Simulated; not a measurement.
## Magnetic state of FeNi3 from several starts

Aim: find out whether FeNi3 carries moments, and which collinear order costs least.

Program: an electronic-structure code. Level of theory: LDA; plane-wave spin-polarised DFT, collinear, default PAW files, self-consistent single point. Results are calculated unless marked as measured.

This is a report of a sequence of runs, with most program output left out.

### Step 1. Set-up

Symmetry: I4/mmm, No. 139, tetragonal system. The conventional cell has a = 3.534 Å, b = 3.534 Å, c = 7.079 Å, α = 90.00°, β = 90.00°, γ = 90.00°. Nearest to Fe lie 12 Ni at 2.50 Å. Ni has 4 Fe at 2.50 Å and 8 Ni at 2.50 Å nearest. Ni has 8 Ni at 2.50 Å and 4 Fe at 2.50 Å nearest. Farther neighbours are not listed.

### Step 2. Order 1, typed as ferro ++++

A self-consistent run from these starting moments shows which magnetic state they lead to.

All moments start parallel, the simplest order.

Input file input.yaml:

```yaml
crystal:
  lattice:
    - [-1.766979, 1.766979, 3.539592]
    - [1.766979, -1.766979, 3.539592]
    - [1.766979, 1.766979, -3.539592]
  atoms:
    - { symbol: Fe, position: [0.0, 0.0, 0.0], spin: 2.8 }
    - { symbol: Ni, position: [0.5, 0.5, 0.0], spin: 1.0 }
    - { symbol: Ni, position: [0.75, 0.25, 0.5], spin: 1.0 }
    - { symbol: Ni, position: [0.25, 0.75, 0.5], spin: 1.0 }
magnetization:
  spin_polarized: true
kpoints:
  mp_grid: { grid: [16, 16, 16] }
hamiltonian:
  xc: lda
scf:
  occupations: { method: fermi_dirac, width: 0.1 }
  lower_state_search: "off"
checkpoint:
  write: ground.run
  compress: false
  write_wavefunctions: false
  write_every: 100000
```

Launch:

```bash
> dft run input.yaml --threads 4 --pin off --max-ram 8192MiB --backend cpu --events-out ev --progress --plain --runs-dir out
```

The job ended after 34 s (4 threads of Arm Neoverse V2, shared host; peak memory 1.1 GiB).

Site moment by atom:

| atom | site moment (μB) |
| --- | --- |
| Fe1 | 2.73 |
| Ni2 | 0.60 |
| Ni3 | 0.62 |
| Ni4 | 0.62 |

The run ends ferromagnetic, with moments up to 2.73 μB.

### Step 3. Run 2 (ferri +−−−)

Now an order with opposed moments, at the same cutoff and smearing.

input.yaml, the sections that differ from step 2:

```yaml
crystal:
  lattice:
    - [-1.766979, 1.766979, 3.539592]
    - [1.766979, -1.766979, 3.539592]
    - [1.766979, 1.766979, -3.539592]
  atoms:
    - { symbol: Fe, position: [0.0, 0.0, 0.0], spin: 2.8 }
    - { symbol: Ni, position: [0.5, 0.5, 0.0], spin: -1.0 }
    - { symbol: Ni, position: [0.75, 0.25, 0.5], spin: -1.0 }
    - { symbol: Ni, position: [0.25, 0.75, 0.5], spin: -1.0 }
# magnetization, kpoints, hamiltonian, scf, checkpoint: as in step 2
```

It took 34 s on 4 threads; peak memory 1.1 GiB; 2.2 min of CPU time.

Site moment by atom:

| atom | site moment (μB) |
| --- | --- |
| Fe1 | 2.73 |
| Ni2 | 0.60 |
| Ni3 | 0.62 |
| Ni4 | 0.62 |

The run ends ferromagnetic, with moments up to 2.73 μB; some typed moments turned over.

### Step 4. Order 3, typed as antiferro q=(0,0,1/2) +−+−+−+−

Wavevectors q are in fractions of the reciprocal vectors of the first cell as typed.

This order needs a doubled cell of 8 atoms.

input.yaml, the sections that differ from step 3:

```yaml
crystal:
  lattice:
    - [-1.766979, 1.766979, 3.539592]
    - [1.766979, -1.766979, 3.539592]
    - [3.533958, 3.533958, -7.079184]
  atoms:
    - { symbol: Fe, position: [0.0, 0.0, 0.0], spin: 2.8 }
    - { symbol: Fe, position: [0.0, 0.0, 0.5], spin: -2.8 }
    - { symbol: Ni, position: [0.5, 0.5, 0.0], spin: 1.0 }
    - { symbol: Ni, position: [0.5, 0.5, 0.5], spin: -1.0 }
    - { symbol: Ni, position: [0.75, 0.25, 0.25], spin: 1.0 }
    - { symbol: Ni, position: [0.75, 0.25, 0.75], spin: -1.0 }
    - { symbol: Ni, position: [0.25, 0.75, 0.25], spin: 1.0 }
    - { symbol: Ni, position: [0.25, 0.75, 0.75], spin: -1.0 }
kpoints:
  mp_grid: { grid: [16, 16, 8] }
# magnetization, hamiltonian, scf, checkpoint: as in step 3
```

The job ended after 2.5 min (4 threads; peak memory 2.7 GiB).

Site moment by atom:

| atom | site moment (μB) |
| --- | --- |
| Fe1 | 2.62 |
| Fe2 | -2.62 |
| Ni3 | 0.15 |
| Ni4 | -0.15 |
| Ni5 | 0.00 |
| Ni6 | 0.00 |
| Ni7 | 0.00 |
| Ni8 | 0.00 |

The run ends antiferromagnetic, with moments up to 2.62 μB; some typed moments fell under 0.15 μB, 63.6 meV an atom above the first run in free energy.

### Step 5. Start 4: antiferro q=(1/2,1/2,1/2) +−−++−−+

The density is converged from the given moments; the state reached depends on that start.

This order needs a doubled cell of 8 atoms.

This run holds the same structure in another cell (a 4.333 → 8.666 Å, b 4.333 → 7.079 Å, c 8.666 → 3.534 Å, α 131.9 → 90.0°, β 131.9 → 65.9°, γ 70.4 → 35.2°).

input.yaml, the sections that differ from step 4:

```yaml
crystal:
  lattice:
    - [-3.533958, 3.533958, 7.079184]
    - [0.0, 0.0, 7.079184]
    - [0.0, 3.533958, 0.0]
  atoms:
    - { symbol: Fe, position: [0.0, 0.0, 0.0], spin: 2.8 }
    - { symbol: Fe, position: [0.5, 0.0, 0.0], spin: -2.8 }
    - { symbol: Ni, position: [0.0, 0.5, 0.0], spin: -1.0 }
    - { symbol: Ni, position: [0.5, 0.5, 0.0], spin: 1.0 }
    - { symbol: Ni, position: [0.0, 0.25, 0.5], spin: 1.0 }
    - { symbol: Ni, position: [0.5, 0.25, 0.5], spin: -1.0 }
    - { symbol: Ni, position: [0.5, 0.75, 0.5], spin: -1.0 }
    - { symbol: Ni, position: [0.0, 0.75, 0.5], spin: 1.0 }
kpoints:
  mp_grid: { grid: [8, 16, 16] }
# magnetization, hamiltonian, scf, checkpoint: as in step 4
```

Wall time 84 s (4 threads); peak memory 2.9 GiB; 5.5 min of CPU time.

The run ends antiferromagnetic, with moments up to 2.68 μB; some typed moments fell under 0.15 μB, 35.3 meV an atom above the first run in free energy.

### Step 6. Run 5 (antiferro q=(1/2,1/2,1/2) +−−++−+−)

This order needs a doubled cell of 8 atoms.

Changes to input.yaml since step 5:

```diff
@@ -12,4 +12,4 @@
     - { symbol: Ni, position: [0.5, 0.25, 0.5], spin: -1.0 }
-    - { symbol: Ni, position: [0.5, 0.75, 0.5], spin: -1.0 }
-    - { symbol: Ni, position: [0.0, 0.75, 0.5], spin: 1.0 }
+    - { symbol: Ni, position: [0.5, 0.75, 0.5], spin: 1.0 }
+    - { symbol: Ni, position: [0.0, 0.75, 0.5], spin: -1.0 }
 magnetization:
```

The job ended after 81 s (4 threads; peak memory 1.8 GiB; 5.3 min of CPU time).

The run ends antiferromagnetic, with moments up to 2.68 μB; some typed moments fell under 0.15 μB, 35.3 meV an atom above the first run in free energy.

### Step 7. Energies of the orders

Lowest of the starts tried; no proof of the ground state; «order kept» is no where a typed moment turned over or fell under 0.15 μB. Ranking, by row:

| typed order | final state | order kept | energy over the lowest (meV an atom) | energy (meV a magnetic atom) | largest moment (μB) | net moment (μB a cell) | atoms |
| --- | --- | --- | --- | --- | --- | --- | --- |
| ferro ++++ | ferromagnetic | yes | 0 | 0 | 2.728 | 4.476 | 4 |
| ferri +--- | ferromagnetic | no | 0 | 0 | 2.728 | 4.476 | 4 |
| antiferro q=(1/2,1/2,1/2) +--++--+ | antiferromagnetic | no | 35.35 | 35.35 | 2.683 | 0 | 8 |
| antiferro q=(1/2,1/2,1/2) +--++-+- | antiferromagnetic | no | 35.35 | 35.35 | 2.683 | 0 | 8 |
| antiferro q=(0,0,1/2) +-+-+-+- | antiferromagnetic | no | 63.6 | 63.6 | 2.625 | 0 | 8 |

### Step 8. Results

```
lowest state found                : ferromagnetic (typed ferro ++++)
largest site moment in that state : 2.73 μB
net moment a cell in that state   : 4.48 μB
next state                        : antiferromagnetic, 35.3 meV a magnetic atom higher
```

What this shows: Of the runs that finished, the ferromagnetic state from the start «ferro ++++» lies lowest, with moments up to 2.73 μB, 35 meV a magnetic atom below the next, an antiferromagnetic state. 4 of 5 starts lost or turned typed moments, so their energies belong to the state reached, not the one typed.

**Limits.** Only free energies at a smearing of 0.1 eV are compared; with states at the Fermi level the differences shift at zero width. Only 3 distinct end states were reached, which is no proof of the ground state: further patterns and wavevectors are not in the ranking. The cell is a computed entry of a database, at its computed volume; whether it is the phase that this substance takes at low temperature was not checked, so the results belong to this structure alone. The program's own search for lower states was off in the run that this rests on.

[Logs and program files are shortened in this print: banners, set-up blocks, solver, clock and traceback lines can be left out without a mark of their own.]

[Logs are printed without paths, hosts, clocks, repeated set-up lines and the standing remarks that a program may print on its own settings, such as how far it seeks lower states.]

[Hosts, paths, dates, database ids (printed as entryN), source tags and the programs' standing remarks are cut or masked in the printed files.]

[Where a cell is said to come from a database of computed structures, the database is the Materials Project.]
